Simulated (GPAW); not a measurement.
## Local fields in the dielectric function of FeS2 (Marcasite)

Wanted: the dielectric function of FeS2 (Marcasite), with cost.

Calculated with GPAW 26.7.0; LDA and many-body steps on it, plane waves.

The database entry behind the starting cell differs from later determinations by our own check (an axis about 0.6 % short against later determinations), so it need not match the best structure at ambient conditions.

## (1) The starting structure

The structure is orthorhombic, space group Pnnm (No. 58). The conventional cell has a = 4.440 Å, b = 5.390 Å, c = 3.370 Å, α = 90.00°, β = 90.00°, γ = 90.00°. Nearest to Fe lie 6 S at 2.21 to 2.24 Å. S has 3 Fe at 2.21 to 2.24 Å and 1 S at 2.25 Å nearest. Farther neighbours and most contacts between anions are not listed.

Structure file:

```
Fe S
1.0
     4.44000    0.00000    0.00000
     0.00000    5.39000    0.00000
     0.00000    0.00000    3.37000
Fe S
2 4
Direct
  0.00000 0.00000 0.00000
  0.50000 0.50000 0.50000
  0.20300 0.37500 0.00000
  0.29700 0.87500 0.50000
  0.79700 0.62500 0.00000
  0.70300 0.12500 0.50000
```

The cell and positions come from the Crystallography Open Database and are kept as given unless a step says otherwise.

## (2) Empty states on the mesh, 6×6×8 mesh, 107 bands

This step: GPAW 26.7.0; DFT, LDA, plane waves, PAW.

The sums over transitions need many empty states on a uniform mesh; this step solves for them.

Input file run.py:

```python
import json
import numpy as np
from gpaw.mpi import world
from gpaw import GPAW

calc = GPAW('gs.gpw').fixed_density(kpts={'size': (6, 6, 8), 'gamma': True},
    nbands=124,
    convergence={'bands': 107},
    txt='nscf.txt')
calc.write('full.gpw', mode='all')
res = {}
kpts = calc.get_ibz_k_points()
res['kpts'] = kpts
res['eigenvalues'] = [calc.get_eigenvalues(kpt=k) for k in range(len(kpts))]
res['n_electrons'] = calc.get_number_of_electrons()

if world.rank == 0:
    with open('result.json', 'w') as f:
        json.dump(res, f, default=lambda x: x.tolist())
```

Started as:

```
$ mpirun -n 4 gpaw python run.py
```

Numbers of over 12 decimals in the logs are rounded to 6 here.

Output:

```text
Diagonalizing LCAO Hamiltonian
Converting LCAO to pw mode
convergence criteria:
- Maximum integral of absolute [eigenst]ate change: 4e-08 eV^2 / valence electron
maximum number of iterations: 100

SCF iterations
|iter     |     time |      energy | eigst |  dens |
|iter:   1|  |             | +4.04 |       |
|iter:   2|  |             | +2.94 |       |
|iter:   3|  |             | +1.80 |       |
[...]
|iter:  16|  |             | -6.86 |       |
|iter:  17|  |             | -7.18 |       |
|iter:  18|  |             | -7.56c|       |
SCF steps: 18
  __  _  _
 | _ |_)|_||  |
 |__||  | ||/\| - 26.7.0

Input parameters:
  mode=PW(ecut=600.0),
  convergence={'bands': 107},
  gpts=array([27, 32, 20]),
  kpts=MonkhorstPack(size=(6, 6, 8), gamma=True),
  maxiter=100,
  nbands=124,
  occupations=Occupations(name='fermi-dirac', width=0.001, fixmagmom=False),
  parallel={},
  xc=XC(name='LDA')
# Writing to full.gpw (mode='all')
  [... matrices ...]

timing:  # [seconds]
  Total: 0.181  # ━━━━━━━━━━━━━━━━━━━━━━━━━━━━━━━━━━━━━━━━━━━━━━━━━━━━━━━━━━━
```

It took 4.4 min on 4 MPI ranks of Arm Neoverse V1, shared host; peak memory 1.4 GiB.

Numbers from this step:

```yaml
gap: 0.7488 eV
k_of_the_valence_top: 0.1667, 0, 0.25
k_of_the_conduction_bottom: 0, 0.5, 0.5
least_direct_gap: 1.061 eV
k_points_computed: 100
lowest_point_of_the_top_converged_band_above_the_valence_top: 45.69 eV
```

On this mesh the gap is 0.749 eV.

## (3) RPA response

The response function is computed on a frequency grid, with local fields up to the given cutoff.

This step: linear response, RPA, on LDA, plane waves, PAW.

Input file run.py:

```python
import json
import numpy as np
from gpaw.mpi import world
from gpaw.response.df import DielectricFunction

df = DielectricFunction('full.gpw',
    ecut=50,
    nbands=107,
    eta=0.2,
    frequencies={'type': 'nonlinear', 'domega0': 0.05, 'omega2': 10.0},
    intraband=False,
    txt='df.txt')
res = {'optical': {}, 'eels': []}
for d in 'xyz':
    y0, y = df.get_dielectric_function(direction=d, xc='RPA', filename=None)
    res['optical'][d] = [y0.real, y0.imag, y.real, y.imag]
res['w'] = df.get_frequencies()
for q_c in [[0.1666666667, 0, 0], [0.5, 0, 0], [0.8333333333, 0, 0], [1.1666666667, 0, 0]]:
    res['eels'].append(df.get_eels_spectrum(q_c=q_c, xc='RPA', filename=None))

if world.rank == 0:
    with open('result.json', 'w') as f:
        json.dump(res, f, default=lambda x: x.tolist())
```

Started as:

```
$ mpirun -n 4 gpaw python run.py
```

Output:

```text
Using integrator: PointIntegrator
NonLinearFrequencyDescriptor(from 0.000 to 66.331 eV, 355 points)
Nonperiodic BCs:  [False False False]
Using integrator: PointIntegrator
NonLinearFrequencyDescriptor(from 0.000 to 66.331 eV, 355 points)
Nonperiodic BCs:  [False False False]

Calculating chi0 body with:
    Ground state adapter containing:
    Number of spins: 1
    Number of kpoints: 288
    Number of irreducible kpoints: 100
    Number of completely occupied states: 20
    Number of partially occupied states: 20
    Occupied states memory: 5.2734375 M / cpu

    Linear response parametrization:
    q_c: [0.0, 0.0, 0.0]
    Number of frequency points: 355
    Planewave cutoff: 50.0
    Number of bands: 107
    Number of planewaves: 65
    Broadening (eta): 0.2
    comm.size: 4
    kncomm.size: 4
    blockcomm.size: 1

    Memory estimate of potentially large arrays:
        chi0_wGG: 22.886276 M / cpu
Integrating chi0 body.

Symmetries of q_c:
    Direct symmetries (Uq -> q): 4
    Indirect symmetries (TUq -> q): 0
In total 4 allowed symmetries.

  [... matrices ...]
100 groups of equivalent kpoints. 65.277778% reduction.

Integral kind: spectral function

Calculating chi0 optical extensions with:
    Ground state adapter containing:
    Number of spins: 1
    Number of kpoints: 288
    Number of irreducible kpoints: 100
    Number of completely occupied states: 20
    Number of partially occupied states: 20
    Occupied states memory: 5.2734375 M / cpu

    Linear response parametrization:
    Number of frequency points: 355
    Planewave cutoff: 50.0
    Number of bands: 107
    Number of planewaves: 65
    Broadening (eta): 0.2
Integrating chi0 head and wings.

Symmetries of q_c:
    Direct symmetries (Uq -> q): 4
    Indirect symmetries (TUq -> q): 0
In total 4 allowed symmetries.

  [... matrices ...]
100 groups of equivalent kpoints. 65.277778% reduction.

Integral kind: spectral function wings

Calculating chi0 body with:
    Ground state adapter containing:
    Number of spins: 1
    Number of kpoints: 288
    Number of irreducible kpoints: 100
    Number of completely occupied states: 20
    Number of partially occupied states: 20
    Occupied states memory: 5.2734375 M / cpu

    Linear response parametrization:
    q_c: [0.1666666667, 0.0, 0.0]
    Number of frequency points: 355
    Planewave cutoff: 50.0
    Number of bands: 107
    Number of planewaves: 63
    Broadening (eta): 0.2
    comm.size: 4
    kncomm.size: 4
    blockcomm.size: 1

    Memory estimate of potentially large arrays:
        chi0_wGG: 21.499557 M / cpu
Integrating chi0 body.

Symmetries of q_c:
    Direct symmetries (Uq -> q): 2
    Indirect symmetries (TUq -> q): 0
In total 2 allowed symmetries.

  [... matrices ...]
180 groups of equivalent kpoints. 37.5% reduction.

Integral kind: spectral function

[... 3 further calls ...]
```

The job ended after 94 s (4 MPI ranks; peak memory 1.4 GiB).

Numbers from this step:

```
ε at zero frequency           : 20.39
the same without local fields : 21.26
```

The static value is 20.39.

The ε₂ has structure finer than the step of the table below, so its rows give means over 2.5 eV, whole bins alone (the curve runs from 0 to 39.8 eV). Peaks (eV: height): xx, no local fields 2.60: 22.0, 10.40: 20.5; xx, local fields 2.60: 22.1, 11.60: 10.1; yy, no local fields 2.60: 23.1, 10.40: 24.3; yy, local fields 2.80: 23.6, 11.60: 10.8; zz, no local fields 2.40: 16.8, 9.80: 27.7.

RPA, broadening 0.2 eV. The ε₂ by photon energy; means over each step:

| photon energy (eV) | xx, no local fields | xx, local fields | yy, no local fields | yy, local fields | zz, no local fields | zz, local fields |
| --- | --- | --- | --- | --- | --- | --- |
| 2.5 | 16.4 | 16.5 | 16.5 | 16.8 | 13.7 | 13.8 |
| 5.0 | 10.4 | 9.81 | 9.46 | 9.45 | 7.92 | 7.74 |
| 7.5 | 6.36 | 5.43 | 4.99 | 4.56 | 5.15 | 4.71 |
| 10.0 | 13.9 | 5.45 | 14.5 | 6.63 | 15.4 | 7.20 |
| 12.5 | 5.37 | 7.19 | 5.39 | 6.90 | 5.92 | 6.69 |
| 15.0 | 2.52 | 5.62 | 2.88 | 4.66 | 3.24 | 5.16 |
| 17.5 | 0.956 | 1.74 | 1.07 | 2.02 | 1.25 | 2.28 |
| 20.0 | 0.500 | 0.750 | 0.474 | 0.906 | 0.497 | 1.08 |
| 22.5 | 0.363 | 0.559 | 0.362 | 0.682 | 0.344 | 0.809 |
| 25.0 | 0.233 | 0.375 | 0.217 | 0.398 | 0.212 | 0.444 |
| 27.5 | 0.139 | 0.184 | 0.123 | 0.195 | 0.130 | 0.197 |
| 30.0 | 0.103 | 0.115 | 0.0924 | 0.116 | 0.103 | 0.145 |
| 32.5 | 0.0917 | 0.0884 | 0.0904 | 0.0876 | 0.0903 | 0.114 |
| 35.0 | 0.0775 | 0.0732 | 0.0799 | 0.0703 | 0.0780 | 0.0818 |
| 37.5 | 0.0659 | 0.0572 | 0.0671 | 0.0544 | 0.0673 | 0.0607 |

The loss function has structure finer than the step of the table below, so its rows give means over 2 eV, whole bins alone (the curve runs from 0 to 39.8 eV). Peaks (eV: height): xx 29.6: 8.45; yy 29.8: 8.28; zz 30.2: 6.77.

Optical limit, local fields. The loss function by energy loss; means over each step:

```csv
energy loss (eV),xx,yy,zz
2,0.0241,0.0211,0.0273
4,0.0768,0.0778,0.0911
6,0.132,0.155,0.155
8,0.183,0.164,0.134
10,0.141,0.121,0.0990
12,0.125,0.128,0.131
14,0.152,0.167,0.172
16,0.126,0.169,0.165
18,0.152,0.197,0.200
20,0.279,0.331,0.335
22,0.498,0.521,0.496
24,0.766,0.713,0.617
26,1.14,1.09,0.870
28,3.37,3.02,2.56
30,7.18,7.21,6.27
32,2.59,2.82,3.93
34,0.951,0.939,1.42
36,0.497,0.485,0.645
38,0.289,0.271,0.334
```

RPA, local fields; q along the first reciprocal vector. The -Im 1/eps(q) by energy loss; read off at these points:

```
energy loss (eV)  q = 0.236 1/A  q = 0.708 1/A  q = 1.179 1/A  q = 1.651 1/A
             0.0              0              0              0              0
             2.0         0.0218         0.0161         0.0105        0.00890
             4.0         0.0670         0.0555         0.0376         0.0246
             6.0          0.111         0.0995         0.0804         0.0722
             8.0          0.187          0.154          0.123          0.120
            10.0          0.207          0.199          0.200          0.129
            12.0          0.241          0.247          0.219          0.178
            14.0          0.325          0.278          0.242          0.236
            16.0          0.422          0.391           0.36          0.349
            18.0          0.788          0.613          0.536          0.421
            20.0           1.32          0.968          0.679          0.478
            22.0           1.96           1.44          0.885          0.563
            24.0           2.55           1.85           1.24          0.776
            26.0           3.02           2.53           1.66           1.02
            26.8           2.52           2.57           1.72           1.02
            28.0           1.75           2.22           1.67           1.08
            29.0           1.31           1.76           1.80           1.17
            29.2           1.21           1.64           1.83           1.16
            30.0          0.958           1.24           1.71           1.11
            32.0          0.576          0.741           1.17           1.09
            34.0          0.434          0.545          0.780          0.897
            36.0          0.342          0.401          0.620          0.765
            38.0          0.282          0.328          0.483          0.669
```

## (4) ALDA response

This step: linear response, ALDA, on LDA, plane waves, PAW.

Changes to run.py since step 3:

```diff
@@ -14,7 +14,7 @@
 for d in 'xyz':
-    y0, y = df.get_dielectric_function(direction=d, xc='RPA', filename=None)
+    y0, y = df.get_dielectric_function(direction=d, xc='ALDA', filename=None)
     res['optical'][d] = [y0.real, y0.imag, y.real, y.imag]
 res['w'] = df.get_frequencies()
-for q_c in [[0.1666666667, 0, 0], [0.5, 0, 0], [0.8333333333, 0, 0], [1.1666666667, 0, 0]]:
-    res['eels'].append(df.get_eels_spectrum(q_c=q_c, xc='RPA', filename=None))
+for q_c in [[0.8333333333, 0, 0]]:
+    res['eels'].append(df.get_eels_spectrum(q_c=q_c, xc='ALDA', filename=None))
```

Started as:

```
$ mpirun -n 4 gpaw python run.py
```

Output:

```text
Using integrator: PointIntegrator
NonLinearFrequencyDescriptor(from 0.000 to 66.331 eV, 355 points)
Nonperiodic BCs:  [False False False]
Using integrator: PointIntegrator
NonLinearFrequencyDescriptor(from 0.000 to 66.331 eV, 355 points)
Nonperiodic BCs:  [False False False]

Calculating chi0 body with:
    Ground state adapter containing:
    Number of spins: 1
    Number of kpoints: 288
    Number of irreducible kpoints: 100
    Number of completely occupied states: 20
    Number of partially occupied states: 20
    Occupied states memory: 5.2734375 M / cpu

    Linear response parametrization:
    q_c: [0.0, 0.0, 0.0]
    Number of frequency points: 355
    Planewave cutoff: 50.0
    Number of bands: 107
    Number of planewaves: 65
    Broadening (eta): 0.2
    comm.size: 4
    kncomm.size: 4
    blockcomm.size: 1

    Memory estimate of potentially large arrays:
        chi0_wGG: 22.886276 M / cpu
Integrating chi0 body.

Symmetries of q_c:
    Direct symmetries (Uq -> q): 4
    Indirect symmetries (TUq -> q): 0
In total 4 allowed symmetries.

  [... matrices ...]
100 groups of equivalent kpoints. 65.277778% reduction.

Integral kind: spectral function

Calculating chi0 optical extensions with:
    Ground state adapter containing:
    Number of spins: 1
    Number of kpoints: 288
    Number of irreducible kpoints: 100
    Number of completely occupied states: 20
    Number of partially occupied states: 20
    Occupied states memory: 5.2734375 M / cpu

    Linear response parametrization:
    Number of frequency points: 355
    Planewave cutoff: 50.0
    Number of bands: 107
    Number of planewaves: 65
    Broadening (eta): 0.2
Integrating chi0 head and wings.

Symmetries of q_c:
    Direct symmetries (Uq -> q): 4
    Indirect symmetries (TUq -> q): 0
[...]
RSHE of atom 2
      (l,m)   max weight  avg weight  included
[...]
[... further lines of this kind ...]
      In total: 0.999999 of the surface norm square is covered on average
      In total: 0.999999 of the surface norm square could be covered on average

[...]
(4,-2)  0.00000384  0.00000032  yes
      (4,-1)  0.00000000  0.00000000  yes
[...]
[... further lines of this kind ...]
[...]
Calculating ALDA kernel
Calculating f(G)
    Calculating PAW corrections

[...]
Calculating ALDA kernel
Calculating f(G)
    Calculating PAW corrections

[...]
[... matrices ...]

Calculating chi0 body with:
    Ground state adapter containing:
    Number of spins: 1
    Number of kpoints: 288
    Number of irreducible kpoints: 100
    Number of completely occupied states: 20
    Number of partially occupied states: 20
    Occupied states memory: 5.2734375 M / cpu

    Linear response parametrization:
    q_c: [0.8333333333, 0.0, 0.0]
    Number of frequency points: 355
    Planewave cutoff: 50.0
    Number of bands: 107
    Number of planewaves: 63
    Broadening (eta): 0.2
    comm.size: 4
    kncomm.size: 4
    blockcomm.size: 1

    Memory estimate of potentially large arrays:
        chi0_wGG: 21.499557 M / cpu
Integrating chi0 body.

Symmetries of q_c:
    Direct symmetries (Uq -> q): 2
    Indirect symmetries (TUq -> q): 0
In total 2 allowed symmetries.

  [... matrices ...]
180 groups of equivalent kpoints. 37.5% reduction.

Integral kind: spectral function

Calculating ALDA kernel
Calculating f(G)
    Calculating PAW corrections

[...]
RSHE of atom 4
      (l,m)   max weight  avg weight  included
      In total: 0.999999 of the surface norm square is covered on average
      In total: 0.999999 of the surface norm square could be covered on average

    RSHE of atom 5
      (l,m)   max weight  avg weight  included
      In total: 0.999999 of the surface norm square is covered on average
      In total: 0.999999 of the surface norm square could be covered on average
```

Elapsed: 52 s, on 4 MPI ranks; peak memory 1.6 GiB.

Numbers from this step:

```
ε at zero frequency           : 20.80
the same without local fields : 21.26
```

The static value is 20.80.

The ε₂ has structure finer than the step of the table below, so its rows give means over 2 eV, whole bins alone (the curve runs from 0 to 39.8 eV). Peaks (eV: height): xx, no local fields 2.6: 22.0, 10.4: 20.5; xx, local fields 2.6: 22.4, 11.4: 13.7; yy, no local fields 2.6: 23.1, 10.4: 24.3; yy, local fields 2.8: 23.6, 11.4: 13.1; zz, no local fields 2.4: 16.8, 9.8: 27.7.

ALDA, broadening 0.2 eV. The ε₂ by photon energy; means over each step:

```
photon energy (eV)  xx, no local fields  xx, local fields  yy, no local fields  yy, local fields  zz, no local fields  zz, local fields
                 2                 15.4              15.5                 15.2              15.3                 12.4              12.7
                 4                 13.4              13.8                 13.0              13.4                 11.5              11.7
                 6                 8.58              8.15                 6.90              6.83                 5.69              5.58
                 8                 6.02              5.33                 5.04              4.62                 5.28              4.84
                10                 15.3              6.99                 15.8              7.83                 17.4              8.74
                12                 6.17              8.95                 6.35              8.29                 6.37              8.11
                14                 3.79              5.86                 4.02              5.09                 4.72              5.64
                16                 1.68              2.65                 2.05              3.12                 2.20              3.38
                18                0.750              1.05                0.802              1.42                0.939              1.58
                20                0.495             0.676                0.468             0.827                0.488             0.995
                22                0.398             0.535                0.401             0.663                0.382             0.769
                24                0.273             0.371                0.259             0.413                0.246             0.459
                26                0.181             0.224                0.169             0.241                0.167             0.253
                28                0.134             0.141                0.113             0.139                0.124             0.151
                30                0.102            0.0971               0.0920            0.0974                0.103             0.127
                32               0.0930            0.0823               0.0915            0.0807               0.0938             0.105
                34               0.0825            0.0704               0.0835            0.0668               0.0797            0.0752
                36               0.0732            0.0599               0.0752            0.0602               0.0760            0.0648
                38               0.0646            0.0526               0.0662            0.0514               0.0654            0.0536
```

(Continued in part 2 of 2.)

[Paths, hosts, dates, memory and timing lines, banners, echoed tables and standing remarks are left out of the program output.]

[Logs are printed without paths, hosts, clocks, repeated set-up lines and the standing remarks that a program may print on its own settings, such as how far it seeks lower states.]

[Runs of the session that timed out or met a known fault of the program may be left out.]

[Hosts, paths, dates, database ids (printed as entryN), source tags and the programs' standing remarks are cut or masked in the printed files.]
